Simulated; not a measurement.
**La2Fe2S2O3: the spin model worked by hand**

Task: from a short table of exchange couplings for La2Fe2S2O3, derive the molecular field and what follows from it.

Calculated with an electronic-structure code; PBE with U = 4.5 eV on Fe d; plane-wave spin-polarised DFT, collinear, default PAW files, exchange couplings from one run's states.

Experimental background.

“Magnetic and Structural Properties of the Iron Oxychalcogenides La2O2Fe2OM2 (M= S, Se)” (2018, arxiv:1801.00342) reports for La2Fe2O3S2, tetragonal layered oxychalcogenide, by neutron diffraction, magnetic Bragg peak intensity (solid-state synthesised powder): ordering temperature (Neel temperature) 107.2 ± 0.06 K.

In doubt: warnings of the run leave room for a lower electronic state (in some of the runs), so energies may not be the lowest and differences between runs may mislead.

## (1) Starting point

It takes space group I4/mmm (No. 139, tetragonal). The conventional cell has a = 4.048 Å, b = 4.048 Å, c = 18.184 Å, α = 90.00°, β = 90.00°, γ = 90.00°. Nearest to La lie 5 O at 2.37 to 3.31 Å and 4 S at 3.27 Å. Nearest to Fe lie 2 O at 2.02 Å and 4 S at 2.66 Å. Nearest to S lie 4 Fe at 2.66 Å and 4 La at 3.27 Å. Nearest to O lie 4 La at 2.37 Å. O has 4 Fe at 2.02 Å nearest. Farther neighbours and most contacts between anions are not listed.

## (2) Given

input.yaml

```yaml
crystal:
  lattice:
    - [-2.023877, 2.023877, 9.092222]
    - [2.023877, -2.023877, 9.092222]
    - [2.023877, 2.023877, -9.092222]
  atoms:
    - { symbol: La, position: [0.181801, 0.181801, 0.0] }
    - { symbol: La, position: [0.818199, 0.818199, 0.0] }
    - { symbol: Fe, position: [0.5, 0.0, 0.5], spin: 3.3 }
    - { symbol: Fe, position: [0.0, 0.5, 0.5], spin: -3.3 }
    - { symbol: S, position: [0.404915, 0.404915, 0.0] }
    - { symbol: S, position: [0.595085, 0.595085, 0.0] }
    - { symbol: O, position: [0.75, 0.25, 0.5] }
    - { symbol: O, position: [0.25, 0.75, 0.5] }
    - { symbol: O, position: [0.0, 0.0, 0.0] }
magnetization:
  spin_polarized: true
kpoints:
  mp_grid: { grid: [8, 8, 8] }
  band_path:
    path:
      - [0.0, 0.0, 0.0]
      - [0.5, 0.5, -0.5]
      - [0.2623870581, 0.7376129419, -0.7376129419]
      - [-0.2623870581, 0.2623870581, -0.2623870581]
      - [0.0, 0.0, 0.0]
      - [-0.2623870581, 0.2623870581, 0.2623870581]
      - [0.2623870581, 0.7376129419, -0.2623870581]
    npoints: 11
hamiltonian:
  xc: pbe
  hubbard:
    sites: [{ species: Fe, l: d, u_eff: 4.5, starting_ns: occupation_matrices }]
scf:
  occupations: { method: fermi_dirac, width: 0.05 }
  lower_state_search: "off"
output:
  write_bands: true
  eigenstates:
    nscf_kmesh: { grid: [10, 10, 10] }
    top_band: c84
    exchange_couplings: { magnetic: [{ species: Fe }] }
checkpoint:
  read: ground.run
```

On the command line:

```sh
dft run input.yaml --threads 4 --pin off --max-ram 15360MiB --backend cpu --events-out ev --progress --plain --runs-dir out
```

Numbers of over 12 decimals in the logs are rounded to 6 here.

The log of the run:

```text
[...]
k-point 1 ↑: bands = [... 38 lower, 8.9483, 9.4321, 9.4653, 9.9061, 13.0473, 13.1830, 13.2160, 13.4050, ... 9 higher]
  k-point 2 ↑: bands = [... 38 lower, 9.0042, 9.0405, 9.6612, 9.7140, 13.1851, 13.3474, 13.4682, 13.8009, ... 9 higher]
  k-point 94 ↓: bands = [... 38 lower, 9.1022, 9.1132, 9.2739, 10.0460, 12.8017, 13.0168, 13.2414, 13.3719, ... 9 higher]
Occupation matrices written to <dir>
[key lines of the parts left out:]
SCF converged after 12 iterations
Magnetization: -0.0000 μB (42.0000 up, 42.0000 down)
Free energy (F): -24975.745236 eV
Fermi energy:    11.386159 eV
```

Run time: 80 min. Hardware: 4 threads of Arm Neoverse V2, shared host; peak memory 6.7 GiB.

This run about the antiferromagnetic state, at constrained moments, gave the couplings below. The convention is E = −Σ J_ij e_i·e_j over ordered pairs of unit vectors, so every pair counts twice and J > 0 favours parallel moments. The Fe atoms that carry the moments see the same couplings, so one of them stands for all; s is +1 for neighbours whose moment is parallel in this state and −1 for opposed ones.

```tsv
distance (Å)	neighbours z	s	J (meV)
2.86	4	-1	-8.05
4.05	2	+1	-7.26
4.05	2	+1	1.38
```

Shells beyond 4.05 Å are left out: from this cut on the running sum stays, over the next shells, within 2.5 % of the sum out to 11.4 Å, so closeness to the program's value is partly built in; the exercise shows the formula.

## (3) The molecular field

In mean field each spin sees h = 2 J₀ m along its own direction, with J₀ = Σ z s J (the 2 comes from counting each pair twice). For classical unit spins m = coth x − 1/x with x = h/k_BT, which is x/3 for small x, so order sets in at k_BT = 2 J₀/3.

| distance (Å) | z × s × J | term (meV) | running J₀ (meV) | 2 J₀/3k_B (K) |
| --- | --- | --- | --- | --- |
| 2.86 | 4 × (-1) × (-8.05) | 32.2 | 32.2 | 249 |
| 4.05 | 2 × (+1) × (-7.26) | -14.5 | 17.7 | 137 |
| 4.05 | 2 × (+1) × (1.38) | 2.76 | 20.4 | 158 |

With k_B = 0.08617 meV/K: T = 2 × 20.44 / (3 × 0.08617) = 158 K. The program, summing all shells, gives 157 K.

## (4) A check against total energies

The energy of a collinear order is −Σ z s J a spin, with the signs s of that order. Summed by program over every pair out to 11.4 Å, against the free energies of self-consistent runs at a smearing of 0.05 eV (meV a magnetic atom, above «antiferro +−»; q in fractions of the reciprocal vectors of the smallest cell):

| typed order | from the couplings | self-consistent | largest moment (μB) |
| --- | --- | --- | --- |
| antiferro q=(0,0,1/2) +−+− | 8.60 | 4.93 | 3.29 |
| antiferro q=(0,1/2,0) +−+− | 20.3 | 18.2 | 3.31 |
| ferro ++ | 64.2 | 62.1 | 3.32 |

## (5) What came out

| Item | Value |
| --- | --- |
| J₀ from the table | 20.4 meV |
| mean-field temperature by hand | 158 K |
| mean-field temperature of the program | 157 K |

**Reading.** The table gives J₀ = 20.4 meV and a mean-field temperature of 158 K, 1.0 % from the program's value. Summed by distance, the neighbours at 2.86 Å support the order most, with 32.2 meV. The negative terms, 1 of 3, work against the order and lower J₀ by 14.5 meV together. The couplings miss the energies of the other orders by up to 74 %; leaving out the last 1 Å of pairs moves the sums by up to 0.0226 meV. Couplings as large as those listed do not join the spins in all three directions, so the real order hangs on weaker ones, and an isotropic model of layers or chains alone would not order above 0 K. Mean field leaves out fluctuations and overshoots; the program gave no Tyablikov temperature for this state. Possible causes of the miss against experiment: mean field itself overshoots; the U used is a customary value; the cell is not a measured one.

What this leaves open: The temperatures are classical; the common factor (S+1)/S = 1.5 would raise each of them and widen every miss. This exercise is set only for crystals whose listed pairs give the program's mean-field value within 4 %, so that agreement is no test of the method. Temperatures are for classical spins of fixed length. The cell is a computed entry of a database, at its computed volume; whether it is the phase that this substance takes at low temperature was not checked, so the results belong to this structure alone. Left out of this account: 1 Monte Carlo run that failed a check (kept pairs that miss the full mean field or do not join the spins in all directions, a cold end out of equilibrium, or a doubtful anisotropy). The program's own search for lower states was off in the run that this rests on.

Comparison with the measured values:

| quantity | measured | mean field, by hand |
| --- | --- | --- |
| ordering temperature (K) | 107.2 | 158 (+47.5 %) |

Measured values from arxiv:1801.00342 (2018).

**Verdict.** The ordering temperature is off by +47.5 %: a clear miss. Mean-field temperatures run high for given couplings and spin length. No cell relaxation is part of this session.

[Logs and program files are shortened in this print: banners, set-up blocks, solver, clock and traceback lines can be left out without a mark of their own.]

[Logs are printed without paths, hosts, clocks, repeated set-up lines and the standing remarks that a program may print on its own settings, such as how far it seeks lower states.]

[Hosts, paths, dates, database ids (printed as entryN), source tags and the programs' standing remarks are cut or masked in the printed files.]

[Where a cell is said to come from a database of computed structures, the database is the Materials Project.]
